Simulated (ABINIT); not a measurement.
# BP (P6_3mc): G0W0 in ABINIT against the wavefunction cutoff in GW

How does the gap of BP (P6_3mc) converge in the wavefunction cutoff in GW?

Calculated with ABINIT 10.8.3; LDA and many-body steps on it, plane waves.

## 1. The structure

Symmetry: P6_3mc, No. 186, hexagonal system. Conventional cell: a = 3.188 Å, b = 3.188 Å, c = 5.290 Å, α = 90.00°, β = 90.00°, γ = 120.00°. B has 4 P at 1.96 to 1.98 Å nearest. Nearest to P lie 4 B at 1.96 to 1.98 Å. Farther neighbours are not listed.

As a file:

```cif
data_structure
_symmetry_space_group_name_H-M 'P6_3mc'
_symmetry_Int_Tables_number 186
_cell_length_a 3.1883
_cell_length_b 3.1883
_cell_length_c 5.2901
_cell_angle_alpha 90.000
_cell_angle_beta 90.000
_cell_angle_gamma 120.000
_cell_volume 46.57
loop_
_atom_site_label
_atom_site_type_symbol
_atom_site_symmetry_multiplicity
_atom_site_Wyckoff_symbol
_atom_site_fract_x
_atom_site_fract_y
_atom_site_fract_z
_atom_site_occupancy
B1 B 2 b 0.66667 0.33333 0.50041 1
P1 P 2 b 0.66667 0.33333 0.87459 1
```

The cell and positions are those that the Materials Project relaxed with its own functionals (PBE, PBE+U or r2SCAN), kept fixed. This is not the form that BP usually takes at ambient conditions.

## 2. Screening, 3×3×2 mesh, 34 bands, screening to 106.1 eV

This step: ABINIT 10.8.3; RPA screening on LDA, plane waves, norm-conserving pseudopotentials.

The RPA dielectric matrix is built and inverted for each q.

File run.abi:

```
acell 3*1.0 Angstrom
rprim 
  3.188315636131 0.000000000018 0.000000000000
  -1.594157818081 2.761162336164 0.000000000000
  0.000000000000 0.000000000000 5.290073530000
ntypat 2
znucl 5 15
natom 4
typat 1 1 2 2
xred 
  0.666666666667 0.333333333333 0.500407340000
  0.333333333333 0.666666666667 0.000407340000
  0.666666666667 0.333333333333 0.874592660000
  0.333333333333 0.666666666667 0.374592660000
pp_dirpath "pseudos"
pseudos "B.upf, P.upf"
ecut 34
ngkpt 3 3 2
nshiftk 1
shiftk 0 0 0
kptopt 1
chksymbreak 0
istwfk *1
occopt 1
irdwfk 1
optdriver 3
nband 34
ecuteps 3.9
inclvkb 2
awtr 1
symchi 1
ecutwfn 10.2
indata_prefix "in"
outdata_prefix "out"
tmpdata_prefix "tmp"
```

Launch:

```sh
> OMP_NUM_THREADS=1 mpirun -n 4 abinit run.abi > log
```

What it wrote:

```text
.Version 10.8.3 of ABINIT. v10.8.2 released Aug 2026.

 Symmetries : space group P6_3 m c (#186); Bravais hP (primitive hexag.)
[... echo of the input left out ...]
== DATASET  1 ==================================================================
-   mpi_nproc: 4, omp_nthreads: 1 (-1 if OMP is not activated)

--- !DatasetInfo
iteration_state: {dtset: 1, }
dimensions: {natom: 4, nkpt: 6, mband: 34, nsppol: 1, nspinor: 1, nspden: 1, mpw: 501, }
cutoff_energies: {ecut:  10.2, pawecutdg:  -1.0, }
electrons: {nelect:   1.60000000E+01, charge:   0.00000000E+00, occopt:   1.00000000E+00, tsmear:   1.00000000E-02, }

 SCREENING: Calculation of the susceptibility and dielectric matrices

 Based on a program developped by R.W. Godby, V. Olevano, G. Onida, and L. Reining.
 Incorporated in ABINIT by V. Olevano, G.-M. Rignanese, and M. Torrent.
.Using double precision arithmetic ; gwpc =  8

[... cell and pseudopotentials left out ...]
--------------------------------------------------------------------------------

 ==== K-mesh for the wavefunctions ====
 Number of points in the irreducible wedge :     6
[... list of points left out ...]
 Together with 12 symmetry operations and time-reversal symmetry
 yields    18 points in the full Brillouin Zone.

 ==== Q-mesh for the screening function ====
 Number of points in the irreducible wedge :     6
[... list of points left out ...]
 Together with 12 symmetry operations and time-reversal symmetry
 yields    18 points in the full Brillouin Zone.

 setmesh: FFT mesh size selected  =    15x   15x   24
          total number of points  =         5400

 vcoul_init : cutoff-mode = AUXILIARY_FUNCTION
 q-points for optical limit:   1
     1)      0.000010    0.000020    0.000030

- screening: taking advantage of time-reversal symmetry
- Maximum band index for partially occupied states nbvw = 8
- Remaining bands to be divided among processors   nbcw = 26
- Number of bands treated by each node ~6

 Number of electrons calculated from density =   15.9908; Expected =   16.0000
 average of density, n =  0.050881
 r_s =    1.6741
 omega_plasma =   21.7588 [eV]

 calculating chi0 at frequencies [eV] :
  1    0.000000E+00    0.000000E+00
  2    0.000000E+00    2.175877E+01

--------------------------------------------------------------------------------
  q-point number  1        q = ( 0.000000, 0.000000, 0.000000) [r.l.u.]
--------------------------------------------------------------------------------
[... chi0 elements left out ...]
 For q-point:  0.000010 0.000020 0.000030
  dielectric constant =  13.0098
  dielectric constant without local fields =  14.4134

  Average fulfillment of the sum rule on Im[epsilon] for q-point    1 :     52.48  [%]
[... wings left out ...]
  q-point number  2        q = ( 0.333333, 0.000000, 0.000000) [r.l.u.]
--------------------------------------------------------------------------------
[... chi0 elements left out ...]
  Average fulfillment of the sum rule on Im[epsilon] for q-point    2 :     63.91  [%]

 [... 4 further q-points ...]
```

Run time: 2.2 s. Hardware: 4 MPI ranks of Arm Neoverse V2, shared host; peak memory 0.06 GiB.

Numbers from this step:

```yaml
eps_infinity_with_local_fields_on_this_mesh_along_the_program_s_q_direction: 13.01
the_same_without_local_fields: 14.41
plasma_frequency: 21.76 eV
plane_waves_in_the_screening_matrix: 123
```

Local fields lower ε∞ by 10 %. On a Γ-centred mesh this coarse the value itself is usually too large, while a short band sum pulls it down.

## 3. 10.2 Ha

This step: G0W0 on LDA, plane waves, norm-conserving pseudopotentials.

run.abi, as its differences from that of step 2:

```diff
@@ -25,8 +25,17 @@
 irdwfk 1
-optdriver 3
+optdriver 4
 nband 34
+gwcalctyp 0
+ecutsigx 10.2
+symsigma 1
+nkptgw 2
+kptgw 
+  0.0000000000 0.0000000000 0.0000000000
+  0.3333333333 0.3333333333 0.0000000000
+bdgw 
+  7 10
+  6 11
 ecuteps 3.9
-inclvkb 2
-awtr 1
-symchi 1
+irdscr 1
+ppmodel 1
 ecutwfn 10.2
```

What it wrote:

```text
.Version 10.8.3 of ABINIT. v10.8.2 released Aug 2026.

 Symmetries : space group P6_3 m c (#186); Bravais hP (primitive hexag.)
[... echo of the input left out ...]
== DATASET  1 ==================================================================
-   mpi_nproc: 4, omp_nthreads: 1 (-1 if OMP is not activated)

--- !DatasetInfo
iteration_state: {dtset: 1, }
dimensions: {natom: 4, nkpt: 6, mband: 34, nsppol: 1, nspinor: 1, nspden: 1, mpw: 501, }
cutoff_energies: {ecut:  10.2, pawecutdg:  -1.0, }
electrons: {nelect:   1.60000000E+01, charge:   0.00000000E+00, occopt:   1.00000000E+00, tsmear:   1.00000000E-02, }

 SIGMA: Calculation of the GW corrections

 Based on a program developped by R.W. Godby, V. Olevano, G. Onida, and L. Reining.
 Incorporated in ABINIT by V. Olevano, G.-M. Rignanese, and M. Torrent.
.Using double precision arithmetic ; gwpc =  8

[... cell and pseudopotentials left out ...]
--------------------------------------------------------------------------------

 ==== K-mesh for the wavefunctions ====
 Number of points in the irreducible wedge :     6
[... list of points left out ...]
 Together with 12 symmetry operations and time-reversal symmetry
 yields    18 points in the full Brillouin Zone.

 ==== Q-mesh for screening function ====
 Number of points in the irreducible wedge :     6
[... list of points left out ...]
 Together with 12 symmetry operations and time-reversal symmetry
 yields    18 points in the full Brillouin Zone.

 vcoul_init : cutoff-mode = AUXILIARY_FUNCTION
 q-points for optical limit:   1
     1)      0.000010    0.000020    0.000030
 setmesh: FFT mesh size selected  =    15x   15x   30
          total number of points  =         6750

 Number of electrons calculated from density =   15.9908; Expected =   16.0000
 average of density, n =  0.050881
 r_s =    1.6741
 omega_plasma =   21.7588 [eV]

 === KS Band Gaps ===
  >>>> For spin  1
   Minimum direct gap =   2.7295 [eV], located at k-point      :   0.0000  0.0000  0.0000
   Fundamental gap    =   0.9250 [eV], Top of valence bands at :   0.0000  0.0000  0.0000
                                       Bottom of conduction at :   0.3333  0.3333  0.0000
 SIGMA fundamental parameters:
 PLASMON POLE MODEL  1
 number of plane-waves for SigmaX                  501
 number of plane-waves for SigmaC and W            123
 number of plane-waves for wavefunctions           501
 number of bands                                    34
 number of independent spin polarizations            1
 number of spinorial components                      1
 number of k-points in IBZ                           6
 number of q-points in IBZ                           6
 number of symmetry operations                      12
 number of k-points in BZ                           18
 number of q-points in BZ                           18
 number of frequencies for dSigma/dE                 9
 frequency step for dSigma/dE [eV]                0.25
 number of omega for Sigma on real axis              0
 max omega for Sigma on real axis  [eV]           0.00
 zcut for avoiding poles [eV]                     0.10

 EPSILON^-1 parameters (SCR file):
 dimension of the eps^-1 matrix on file            123
 dimension of the eps^-1 matrix used               123
 number of plane-waves for wavefunctions           501
 number of bands                                    34
 number of q-points in IBZ                           6
 number of frequencies                               2
 number of real frequencies                          1
 number of imag frequencies                          1

 matrix elements of self-energy operator (all in [eV])

 Perturbative Calculation

--- !SelfEnergy_ee
iteration_state: {dtset: 1, }
kpoint     : [   0.000,    0.000,    0.000, ]
spin       : 1
KS_gap     :    2.730
QP_gap     :    3.558
Delta_QP_KS:    0.829
data: !SigmaeeData |
     Band     E0 <VxcDFT>   SigX SigC(E0)      Z dSigC/dE  Sig(E)    E-E0       E
        7   7.603 -13.376 -15.336   2.340   0.801  -0.248 -13.072   0.304   7.907
        8   7.603 -13.376 -15.336   2.340   0.801  -0.248 -13.072   0.304   7.907
        9  10.332 -11.834  -6.795  -3.632   0.805  -0.242 -10.701   1.133  11.465
       10  10.332 -11.834  -6.795  -3.632   0.805  -0.242 -10.701   1.133  11.465

--- !SelfEnergy_ee
iteration_state: {dtset: 1, }
kpoint     : [   0.333,    0.333,    0.000, ]
spin       : 1
KS_gap     :    5.738
QP_gap     :    6.695
Delta_QP_KS:    0.956
data: !SigmaeeData |
     Band     E0 <VxcDFT>   SigX SigC(E0)      Z dSigC/dE  Sig(E)    E-E0       E
        6   2.580 -12.128 -15.345   3.270   0.780  -0.281 -12.087   0.041   2.621
        7   2.580 -12.128 -15.345   3.270   0.780  -0.281 -12.087   0.041   2.621
        8   2.790 -12.124 -15.313   3.210   0.784  -0.276 -12.108   0.017   2.806
        9   8.528 -10.274  -5.698  -3.392   0.822  -0.217  -9.301   0.973   9.501
       10  14.875 -12.451  -5.813  -4.778   0.784  -0.275 -10.993   1.458  16.334
       11  14.875 -12.451  -5.813  -4.778   0.784  -0.275 -10.993   1.458  16.334

== END DATASET(S) ==============================================================
================================================================================

 -outvars: echo values of variables after computation  --------
           etotal      0.0000000000E+00
            nband          34
             nkpt           6
          spgroup         186
 [... the other variables as echoed above ...]

 Calculation completed.
```

Wall time 2.3 s (4 MPI ranks); peak memory 0.07 GiB; 8.4 s of CPU time.

This step gave:

```yaml
g0w0_gap_on_the_points_computed: 1.594 eV
starting_gap_on_the_mesh: 0.9250 eV
k_of_the_valence_top: 0, 0, 0
k_of_the_conduction_bottom: 0.3333, 0.3333, 0
z_at_the_valence_top: 0.801
z_at_the_conduction_bottom: 0.822
least_direct_g0w0_gap_on_the_computed_points: 3.558 eV
```

## 4. Screening, 3×3×2 mesh, 34 bands, screening to 106.1 eV

This step: RPA screening on LDA, plane waves, norm-conserving pseudopotentials.

run.abi, as its differences from that of step 3:

```diff
@@ -25,18 +25,9 @@
 irdwfk 1
-optdriver 4
+optdriver 3
 nband 34
-gwcalctyp 0
-ecutsigx 10.2
-symsigma 1
-nkptgw 2
-kptgw 
-  0.0000000000 0.0000000000 0.0000000000
-  0.3333333333 0.3333333333 0.0000000000
-bdgw 
-  7 10
-  6 11
 ecuteps 3.9
-irdscr 1
-ppmodel 1
-ecutwfn 10.2
+inclvkb 2
+awtr 1
+symchi 1
+ecutwfn 17
 indata_prefix "in"
```

What it wrote:

```text
.Version 10.8.3 of ABINIT. v10.8.2 released Aug 2026.

 Symmetries : space group P6_3 m c (#186); Bravais hP (primitive hexag.)
[... echo of the input left out ...]
== DATASET  1 ==================================================================
-   mpi_nproc: 4, omp_nthreads: 1 (-1 if OMP is not activated)

--- !DatasetInfo
iteration_state: {dtset: 1, }
dimensions: {natom: 4, nkpt: 6, mband: 34, nsppol: 1, nspinor: 1, nspden: 1, mpw: 1075, }
cutoff_energies: {ecut:  17.0, pawecutdg:  -1.0, }
electrons: {nelect:   1.60000000E+01, charge:   0.00000000E+00, occopt:   1.00000000E+00, tsmear:   1.00000000E-02, }

 SCREENING: Calculation of the susceptibility and dielectric matrices

 Based on a program developped by R.W. Godby, V. Olevano, G. Onida, and L. Reining.
 Incorporated in ABINIT by V. Olevano, G.-M. Rignanese, and M. Torrent.
.Using double precision arithmetic ; gwpc =  8

[... cell and pseudopotentials left out ...]
--------------------------------------------------------------------------------

 ==== K-mesh for the wavefunctions ====
 Number of points in the irreducible wedge :     6
[... list of points left out ...]
 Together with 12 symmetry operations and time-reversal symmetry
 yields    18 points in the full Brillouin Zone.

 ==== Q-mesh for the screening function ====
 Number of points in the irreducible wedge :     6
[... list of points left out ...]
 Together with 12 symmetry operations and time-reversal symmetry
 yields    18 points in the full Brillouin Zone.

 setmesh: FFT mesh size selected  =    18x   18x   30
          total number of points  =         9720

 vcoul_init : cutoff-mode = AUXILIARY_FUNCTION
 q-points for optical limit:   1
     1)      0.000010    0.000020    0.000030

- screening: taking advantage of time-reversal symmetry
- Maximum band index for partially occupied states nbvw = 8
- Remaining bands to be divided among processors   nbcw = 26
- Number of bands treated by each node ~6

 Number of electrons calculated from density =   15.9988; Expected =   16.0000
 average of density, n =  0.050907
 r_s =    1.6738
 omega_plasma =   21.7643 [eV]

 calculating chi0 at frequencies [eV] :
  1    0.000000E+00    0.000000E+00
  2    0.000000E+00    2.176427E+01

--------------------------------------------------------------------------------
  q-point number  1        q = ( 0.000000, 0.000000, 0.000000) [r.l.u.]
--------------------------------------------------------------------------------
[... chi0 elements left out ...]
 For q-point:  0.000010 0.000020 0.000030
  dielectric constant =  12.8954
  dielectric constant without local fields =  14.2812

  Average fulfillment of the sum rule on Im[epsilon] for q-point    1 :     52.55  [%]
[... wings left out ...]
  q-point number  2        q = ( 0.333333, 0.000000, 0.000000) [r.l.u.]
--------------------------------------------------------------------------------
[... chi0 elements left out ...]
  Average fulfillment of the sum rule on Im[epsilon] for q-point    2 :     63.99  [%]

 [... 4 further q-points ...]
```

The job ended after 2.5 s (4 MPI ranks; peak memory 0.07 GiB).

Numbers from this step:

```yaml
eps_infinity_with_local_fields_on_this_mesh_along_the_program_s_q_direction: 12.90
the_same_without_local_fields: 14.28
plasma_frequency: 21.76 eV
plane_waves_in_the_screening_matrix: 123
```

## 5. 17 Ha

The self-energy is evaluated for the states that the input lists, and the levels follow from it, in one-shot runs by the linearised quasiparticle equation.

This step: G0W0 on LDA, plane waves, norm-conserving pseudopotentials.

run.abi, as its differences from that of step 4:

```diff
@@ -25,8 +25,17 @@
 irdwfk 1
-optdriver 3
+optdriver 4
 nband 34
+gwcalctyp 0
+ecutsigx 17
+symsigma 1
+nkptgw 2
+kptgw 
+  0.0000000000 0.0000000000 0.0000000000
+  0.3333333333 0.3333333333 0.0000000000
+bdgw 
+  7 10
+  6 11
 ecuteps 3.9
-inclvkb 2
-awtr 1
-symchi 1
+irdscr 1
+ppmodel 1
 ecutwfn 17
```

What it wrote:

```text
.Version 10.8.3 of ABINIT. v10.8.2 released Aug 2026.

 Symmetries : space group P6_3 m c (#186); Bravais hP (primitive hexag.)
[... echo of the input left out ...]
== DATASET  1 ==================================================================
-   mpi_nproc: 4, omp_nthreads: 1 (-1 if OMP is not activated)

--- !DatasetInfo
iteration_state: {dtset: 1, }
dimensions: {natom: 4, nkpt: 6, mband: 34, nsppol: 1, nspinor: 1, nspden: 1, mpw: 1075, }
cutoff_energies: {ecut:  17.0, pawecutdg:  -1.0, }
electrons: {nelect:   1.60000000E+01, charge:   0.00000000E+00, occopt:   1.00000000E+00, tsmear:   1.00000000E-02, }

 SIGMA: Calculation of the GW corrections

 Based on a program developped by R.W. Godby, V. Olevano, G. Onida, and L. Reining.
 Incorporated in ABINIT by V. Olevano, G.-M. Rignanese, and M. Torrent.
.Using double precision arithmetic ; gwpc =  8

[... cell and pseudopotentials left out ...]
--------------------------------------------------------------------------------

 ==== K-mesh for the wavefunctions ====
 Number of points in the irreducible wedge :     6
[... list of points left out ...]
 Together with 12 symmetry operations and time-reversal symmetry
 yields    18 points in the full Brillouin Zone.

 ==== Q-mesh for screening function ====
 Number of points in the irreducible wedge :     6
[... list of points left out ...]
 Together with 12 symmetry operations and time-reversal symmetry
 yields    18 points in the full Brillouin Zone.

 vcoul_init : cutoff-mode = AUXILIARY_FUNCTION
 q-points for optical limit:   1
     1)      0.000010    0.000020    0.000030
 setmesh: FFT mesh size selected  =    20x   20x   40
          total number of points  =        16000

 Number of electrons calculated from density =   15.9988; Expected =   16.0000
[...]
number of omega for Sigma on real axis              0
 max omega for Sigma on real axis  [eV]           0.00
 zcut for avoiding poles [eV]                     0.10

 EPSILON^-1 parameters (SCR file):
 dimension of the eps^-1 matrix on file            123
 dimension of the eps^-1 matrix used               123
 number of plane-waves for wavefunctions          1075
 number of bands                                    34
 number of q-points in IBZ                           6
 number of frequencies                               2
 number of real frequencies                          1
 number of imag frequencies                          1

 matrix elements of self-energy operator (all in [eV])

 Perturbative Calculation

--- !SelfEnergy_ee
iteration_state: {dtset: 1, }
kpoint     : [   0.000,    0.000,    0.000, ]
spin       : 1
KS_gap     :    2.730
QP_gap     :    3.565
Delta_QP_KS:    0.836
data: !SigmaeeData |
     Band     E0 <VxcDFT>   SigX SigC(E0)      Z dSigC/dE  Sig(E)    E-E0       E
        7   7.603 -13.386 -15.352   2.333   0.801  -0.249 -13.093   0.293   7.896
        8   7.603 -13.386 -15.352   2.333   0.801  -0.249 -13.093   0.293   7.896
        9  10.332 -11.841  -6.800  -3.639   0.805  -0.242 -10.712   1.129  11.461
[...]
--- !SelfEnergy_ee
iteration_state: {dtset: 1, }
kpoint     : [   0.333,    0.333,    0.000, ]
spin       : 1
KS_gap     :    5.738
QP_gap     :    6.696
Delta_QP_KS:    0.958
data: !SigmaeeData |
     Band     E0 <VxcDFT>   SigX SigC(E0)      Z dSigC/dE  Sig(E)    E-E0       E
[...]
10  14.875 -12.472  -5.828  -4.799   0.784  -0.276 -11.026   1.447  16.322
       11  14.875 -12.472  -5.828  -4.799   0.784  -0.276 -11.026   1.447  16.322

== END DATASET(S) ==============================================================
================================================================================

 -outvars: echo values of variables after computation  --------
           etotal      0.0000000000E+00
            nband          34
             nkpt           6
          spgroup         186
 [... the other variables as echoed above ...]

 Calculation completed.
```

Elapsed: 2.4 s, on 4 MPI ranks; peak memory 0.07 GiB; 8.8 s of CPU time.

This step gave:

| Quantity | Value |
| --- | --- |
| G0W0 gap on the points computed | 1.602 eV |
| starting gap on the mesh | 0.9250 eV |
| k of the valence top | 0, 0, 0 |
| k of the conduction bottom | 0.3333, 0.3333, 0 |
| Z at the valence top | 0.801 |
| Z at the conduction bottom | 0.821 |
| least direct G0W0 gap on the computed points | 3.565 eV |

The gap on the mesh goes from 0.92 eV to 1.60 eV, a correction of +0.68 eV.

(Part 1 of 2 ends here.)

[Paths, hosts, dates, memory and timing lines, banners, echoed tables and standing remarks are left out of the program output.]

[Logs are printed without paths, hosts, clocks, repeated set-up lines and the standing remarks that a program may print on its own settings, such as how far it seeks lower states.]

[Runs of the session that timed out or met a known fault of the program may be left out.]

[Hosts, paths, dates, database ids (printed as entryN), source tags and the programs' standing remarks are cut or masked in the printed files.]

[G0W0 gaps are taken among the corrected bands and points alone; a level outside them can change the order at an edge.]

[Where the unnamed code stands beside ABINIT at settings called matched, ABINIT's density can come from a denser mesh and the files from another edition; pairs whose starting gaps differed by over 0.03 eV were left out, so agreement reads better than it is.]
